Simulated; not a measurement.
# ZnF2 (P4_2/mnm): V_F, q = −1

Wanted: the geometry of V_F at charge −1 in ZnF2 (P4_2/mnm), and the states that it brings. We take a cell of 72 host atoms with 1 F taken out.

Main program and level: unnamed code; plane-wave PAW DFT, PBEsol; relaxation and single points of a defect supercell at fixed charge in a uniform background.

Report form: the programs' logs are mostly left out.

## Step 1: The structure

The cell holds 71 atoms: 24 Zn and 47 F. Its edges and angles: a = 9.434 Å, b = 9.434 Å, c = 9.386 Å, α = 90.0°, β = 90.0°, γ = 90.0°. It derives from ZnF2 (space group P4_2/mnm). Nearest the centre at fractional (0.402, 0.598, 0.500): Zn25 at 2.03 Å, Zn67 at 2.04 Å, Zn61 at 2.04 Å, F47 at 2.62 Å, F34 at 2.88 Å, F32 at 2.88 Å, F28 at 2.88 Å, F27 at 2.88 Å. The cell carries charge −1.

Known beforehand: the electronic dielectric constant, (2.57, 2.57, 2.68), and the static one, (8.79, 8.79, 6.75), from a response run on this crystal (DFPT, PBEsol) at that run's own cell.

The cell's shortest repeat is 9.4 Å.

## Step 2: Geometry, PBEsol

Each atom starts 0.05 Å or so off its site in a random direction: a symmetric start keeps its symmetry, and would miss off-centre moves and Jahn–Teller distortions. Forces are taken at one point at (¼, ¼, ¼). The cell holds 1 electron more than the neutral one, with a uniform background that keeps it neutral on the whole.

File qm1.relax/input.yaml:

```yaml
crystal:
  lattice:
    - [9.43438626, 0.0, 0.0]
    - [0.0, 9.43438626, 0.0]
    - [0.0, 0.0, 9.38579051]
  atoms:
    - { symbol: Zn, position: [0.25, 0.25, 0.16666667] }
    - { symbol: Zn, position: [0.0, 0.0, 0.0] }
    - { symbol: F, position: [0.34808194, 0.34808194, 0.0] }
    - { symbol: F, position: [0.40191806, 0.09808194, 0.16666667] }
    - { symbol: F, position: [0.15191806, 0.15191806, 0.0] }
    - { symbol: F, position: [0.09808194, 0.40191806, 0.16666667] }
    - { symbol: Zn, position: [0.25, 0.25, 0.5] }
    - { symbol: Zn, position: [0.0, 0.0, 0.33333333] }
    - { symbol: F, position: [0.34808194, 0.34808194, 0.33333333] }
    - { symbol: F, position: [0.40191806, 0.09808194, 0.5] }
    - { symbol: F, position: [0.15191806, 0.15191806, 0.33333333] }
    - { symbol: F, position: [0.09808194, 0.40191806, 0.5] }
    - { symbol: Zn, position: [0.25, 0.25, 0.83333333] }
    - { symbol: Zn, position: [0.0, 0.0, 0.66666667] }
    - { symbol: F, position: [0.34808194, 0.34808194, 0.66666667] }
    - { symbol: F, position: [0.40191806, 0.09808194, 0.83333333] }
    - { symbol: F, position: [0.15191806, 0.15191806, 0.66666667] }
    - { symbol: F, position: [0.09808194, 0.40191806, 0.83333333] }
    - { symbol: Zn, position: [0.25, 0.75, 0.16666667] }
    - { symbol: Zn, position: [0.0, 0.5, 0.0] }
    - { symbol: F, position: [0.34808194, 0.84808194, 0.0] }
    - { symbol: F, position: [0.40191806, 0.59808194, 0.16666667] }
    - { symbol: F, position: [0.15191806, 0.65191806, 0.0] }
    - { symbol: F, position: [0.09808194, 0.90191806, 0.16666667] }
    - { symbol: Zn, position: [0.25, 0.75, 0.5] }
    - { symbol: Zn, position: [0.0, 0.5, 0.33333333] }
    - { symbol: F, position: [0.34808194, 0.84808194, 0.33333333] }
    - { symbol: F, position: [0.15191806, 0.65191806, 0.33333333] }
    - { symbol: F, position: [0.09808194, 0.90191806, 0.5] }
    - { symbol: Zn, position: [0.25, 0.75, 0.83333333] }
    - { symbol: Zn, position: [0.0, 0.5, 0.66666667] }
    - { symbol: F, position: [0.34808194, 0.84808194, 0.66666667] }
    - { symbol: F, position: [0.40191806, 0.59808194, 0.83333333] }
    - { symbol: F, position: [0.15191806, 0.65191806, 0.66666667] }
    - { symbol: F, position: [0.09808194, 0.90191806, 0.83333333] }
    - { symbol: Zn, position: [0.75, 0.25, 0.16666667] }
    - { symbol: Zn, position: [0.5, 0.0, 0.0] }
    - { symbol: F, position: [0.84808194, 0.34808194, 0.0] }
    - { symbol: F, position: [0.90191806, 0.09808194, 0.16666667] }
    - { symbol: F, position: [0.65191806, 0.15191806, 0.0] }
    - { symbol: F, position: [0.59808194, 0.40191806, 0.16666667] }
    - { symbol: Zn, position: [0.75, 0.25, 0.5] }
    - { symbol: Zn, position: [0.5, 0.0, 0.33333333] }
    - { symbol: F, position: [0.84808194, 0.34808194, 0.33333333] }
    - { symbol: F, position: [0.90191806, 0.09808194, 0.5] }
    - { symbol: F, position: [0.65191806, 0.15191806, 0.33333333] }
    - { symbol: F, position: [0.59808194, 0.40191806, 0.5] }
    - { symbol: Zn, position: [0.75, 0.25, 0.83333333] }
    - { symbol: Zn, position: [0.5, 0.0, 0.66666667] }
    - { symbol: F, position: [0.84808194, 0.34808194, 0.66666667] }
    - { symbol: F, position: [0.90191806, 0.09808194, 0.83333333] }
    - { symbol: F, position: [0.65191806, 0.15191806, 0.66666667] }
    - { symbol: F, position: [0.59808194, 0.40191806, 0.83333333] }
    - { symbol: Zn, position: [0.75, 0.75, 0.16666667] }
    - { symbol: Zn, position: [0.5, 0.5, 0.0] }
    - { symbol: F, position: [0.84808194, 0.84808194, 0.0] }
    - { symbol: F, position: [0.90191806, 0.59808194, 0.16666667] }
    - { symbol: F, position: [0.65191806, 0.65191806, 0.0] }
    - { symbol: F, position: [0.59808194, 0.90191806, 0.16666667] }
    - { symbol: Zn, position: [0.75, 0.75, 0.5] }
    - { symbol: Zn, position: [0.5, 0.5, 0.33333333] }
    - { symbol: F, position: [0.84808194, 0.84808194, 0.33333333] }
    - { symbol: F, position: [0.90191806, 0.59808194, 0.5] }
    - { symbol: F, position: [0.65191806, 0.65191806, 0.33333333] }
    - { symbol: F, position: [0.59808194, 0.90191806, 0.5] }
    - { symbol: Zn, position: [0.75, 0.75, 0.83333333] }
    - { symbol: Zn, position: [0.5, 0.5, 0.66666667] }
    - { symbol: F, position: [0.84808194, 0.84808194, 0.66666667] }
    - { symbol: F, position: [0.90191806, 0.59808194, 0.83333333] }
    - { symbol: F, position: [0.65191806, 0.65191806, 0.66666667] }
    - { symbol: F, position: [0.59808194, 0.90191806, 0.83333333] }
  host:
    repeats: [2, 2, 3]
    atoms:
      - { symbol: Zn, position: [0.5, 0.5, 0.5] }
      - { symbol: Zn, position: [0.0, 0.0, 0.0] }
      - { symbol: F, position: [0.69616388, 0.69616388, 0.0] }
      - { symbol: F, position: [0.80383612, 0.19616388, 0.5] }
      - { symbol: F, position: [0.30383612, 0.30383612, 0.0] }
      - { symbol: F, position: [0.19616388, 0.80383612, 0.5] }
total_charge: -1
basis:
  ecutwfc: 420
  xc_grid: 2
hamiltonian:
  xc: pbesol
kpoints:
  mp_grid: { grid: [1, 1, 1], shift: [0.25, 0.25, 0.25] }
scf:
  occupations: { method: fixed }
  max_iter: 80
output:
  forces: true
  charged_corrections:
    epsilon: [2.57, 2.57, 2.68]
    static_epsilon: [8.79, 8.79, 6.75]
    defect_position: [0.401918, 0.598082, 0.5]
relax:
  f_tol: 0.02
  max_steps: 80
  random_displacement: { amplitude: 0.05, seed: 8733 }
checkpoint:
  write: "../qm1.relax.run"
  compress: false
  write_wavefunctions: true
  write_every: 100000
```

On the command line:

```bash
> dft run input.yaml --threads 4 --pin off --max-ram 7536MiB --backend cpu --events-out ev --progress --plain --runs-dir out
```

Elapsed: 2.6 min, on 4 threads of Arm Neoverse V1, shared host; peak memory 2 GiB.

Relaxation path:

```csv
step,energy less that of the first step (eV),largest force component (eV/Å)
1,0.0000,0.7432
2,-0.3603,0.5742
3,-0.9443,0.5758
4,-1.2173,0.3095
5,-1.3999,0.4036
6,-1.5392,0.1961
7,-1.5774,0.1625
8,-1.6157,0.0517
9,-1.6200,0.0158
```

The atoms that moved most (Å, from the sites as typed, ahead of the random displacement, the mean shift of all atoms taken out):

```csv
atom,dx,dy,dz,length
Zn25,0.639,-0.638,-0.002,0.903
Zn67,-0.184,0.185,-0.208,0.333
Zn61,-0.179,0.179,0.201,0.324
F34,0.071,-0.055,-0.038,0.097
F28,0.070,-0.052,0.037,0.095
F27,0.050,-0.068,0.039,0.093
F29,-0.068,0.062,0.000,0.092
F32,0.049,-0.066,-0.038,0.090
```

The largest force component ends at 0.0158 eV/Å, within the tolerance of 0.02 eV/Å. The energy fell by 1.62 eV, counted from the randomly displaced start.

Neighbours of the ideal centre at the end:

```csv
atom,distance (Å)
Zn25,1.125
Zn67,1.712
Zn61,1.724
F47,2.645
F34,2.788
F27,2.791
F28,2.791
F32,2.792
```

## Step 3: Levels and charges at this geometry

Defect states can disperse in a cell of this size, so the energy is taken again at a 2×2×2 shifted mesh, on the relaxed structure. This run also reports how far each state near the gap is spread.

The sampling is now a 2×2×2 shifted mesh.

File qm1.point/input.yaml:

```yaml
crystal:
  checkpoint: "../qm1.relax.run"
  host: checkpoint
total_charge: -1
basis:
  ecutwfc: 420
  xc_grid: 2
hamiltonian:
  xc: pbesol
kpoints:
  mp_grid: { grid: [2, 2, 2], shift: [0.5, 0.5, 0.5] }
scf:
  occupations: { method: fermi_dirac, width: 0.01 }
  max_iter: 80
output:
  forces: true
  eigenvalues: true
  charged_corrections:
    epsilon: [2.57, 2.57, 2.68]
    static_epsilon: [8.79, 8.79, 6.75]
    defect_position: [0.401918, 0.598082, 0.5]
  eigenstates: { localisation: true }
  populations: true
  band_densities: [{ bands: [v1, v1] }, { bands: [c1, c1] }]
  write_density: true
  write_potential: true
  volumetric_format: npy
  elf: true
checkpoint:
  read: "../qm1.relax.run"
  write: "../qm1.point.run"
  compress: false
  write_wavefunctions: false
  write_every: 100000
```

The job ended after 2 min (4 threads; peak memory 5.1 GiB).

Under PBEsol at a 2×2×2 shifted mesh the largest force component on this structure is 0.02 eV/Å.

From eigenstates.tsv, first k-point; energies on the run's zero. The participation number counts the atoms that a state is spread over, of 71; bands count from 0.

```csv
spin,band,energy (eV),occupation,participation,largest share on,share
both,303,3.302,2.00,34.6,Zn7,0.07
both,304,3.330,2.00,32.8,F29,0.10
both,305,3.357,2.00,51.4,Zn42,0.05
both,306,3.376,2.00,17.5,F29,0.15
both,307,3.438,2.00,25.5,F29,0.10
both,308,5.209,2.00,8.0,Zn25,0.25
both,309,7.773,0.00,66.4,Zn2,0.02
both,310,8.691,0.00,46.5,Zn61,0.05
both,311,8.743,0.00,45.2,Zn67,0.06
both,312,9.253,0.00,48.3,Zn2,0.05
both,313,9.546,0.00,32.2,Zn61,0.09
```

Under PBEsol at the first k-point of a 2×2×2 shifted mesh, the highest filled state is spread over 8 of 71 atoms, and the lowest empty one, 2.56 eV above it, is spread over 66 of 71 atoms.

Valence electrons by atom (Löwdin), nearest atoms first, with the excess over far atoms of the same element, which can also hold differences between inequivalent host sites (the log counts sites from 0):

```csv
atom,distance from the centre (Å),electrons,excess
Zn25,1.13,10.995,0.528
Zn67,1.71,10.741,0.274
Zn61,1.72,10.737,0.270
F47,2.65,7.717,0.010
F34,2.79,7.715,0.008
F27,2.79,7.715,0.008
F28,2.79,7.715,0.008
F32,2.79,7.715,0.008
```

Smooth density of the highest filled band in the ab plane at fractional z = 0.500, through the centre, with atoms of Zn and F within 0.45 Å of it.

Ten steps, logarithmic in the rise over the least value, from '_' (0.00 Å⁻³) to '@' (0.31 Å⁻³), each cell a mean:
```
____________________________________________________
____..________________________..::__________________
____....____________________::==..__________________
______________________________....__________________
________________..::::::..__________________________
______________..--==++==--::..______________________
____________..==++******++--::..____________________
__________..--++**++####**++--::____________________
__________::++**++**##%%##**==::..____________..____
__________::++**####%%%%##**++--..__________..::::__
__________::==++####%%####**==::____________________
__________..--==++**####**++--______________________
____________..--==++++++++::--++--__________________
____::--..____..::------::..##@@**....______________
__..::::..______........__..**##%%++--..____________
______________________________==**++::....__________
______________________________::--::::::::..________
______________________________......--++==__________
__________________________________..::==--..________
________________________________________..__________
____________________::..____________________________
____________________::..____________________________
____________________....____________________________
____________________________________________________
```
Columns run along a (9.4 Å), rows up along b (9.4 Å). Atoms in or near the plane, at fractional coordinates: Zn at (0.25, 0.25), F at (0.40, 0.10), F at (0.10, 0.40), Zn at (0.32, 0.68), F at (0.09, 0.91), Zn at (0.75, 0.25), F at (0.90, 0.10), F at (0.60, 0.40), Zn at (0.75, 0.75), F at (0.90, 0.60), F at (0.60, 0.90).

Smooth density of the lowest empty band in the ab plane at fractional z = 0.500, through the centre, with atoms of Zn and F within 0.45 Å of it.

Ten even steps from '0' (-0.33 × 1e-2 Å⁻³) to '9' (3.79 × 1e-2 Å⁻³), each cell a mean:
```
01210000001111011001111111
16920000001110164101111110
02211000001100133111111110
00011111110000001111211110
00011111111000001111121111
00011111111110011110011111
00011111111111011110011110
00001111112211001111111000
00101111112221101111111220
01110111223321110111101541
11110011222221100000001220
11000001112211100000000001
10100000111111010000011111
02420000001110132100111111
02620111110000158201111111
01111111111000022111111111
00011111111100000111111111
11111100111100011110011111
11112100111000111110121100
01111211110000111112211000
01111111112200111111111420
11111111026510111111103630
11111110012201111111001110
10000000000011100001100001
```
Columns run along a (9.4 Å), rows up along b (9.4 Å). Atoms in or near the plane, at fractional coordinates: Zn at (0.25, 0.25), F at (0.40, 0.10), F at (0.10, 0.40), Zn at (0.32, 0.68), F at (0.09, 0.91), Zn at (0.75, 0.25), F at (0.90, 0.10), F at (0.60, 0.40), Zn at (0.75, 0.75), F at (0.90, 0.60), F at (0.60, 0.90).

(Part 1 of 2 ends here.)

[Logs are printed without paths, hosts, clocks, repeated set-up lines and the standing remarks that a program may print on its own settings, such as how far it seeks lower states.]

[Hosts, paths, dates, database ids (printed as entryN), source tags and the programs' standing remarks are cut or masked in the printed files.]

[A defect's name tells the site on which it was built; relaxed atoms can leave that site.]

[For some hosts the program warned that the k-mesh of the response run may be too coarse for force constants and the static dielectric constant; such warnings are not shown here.]
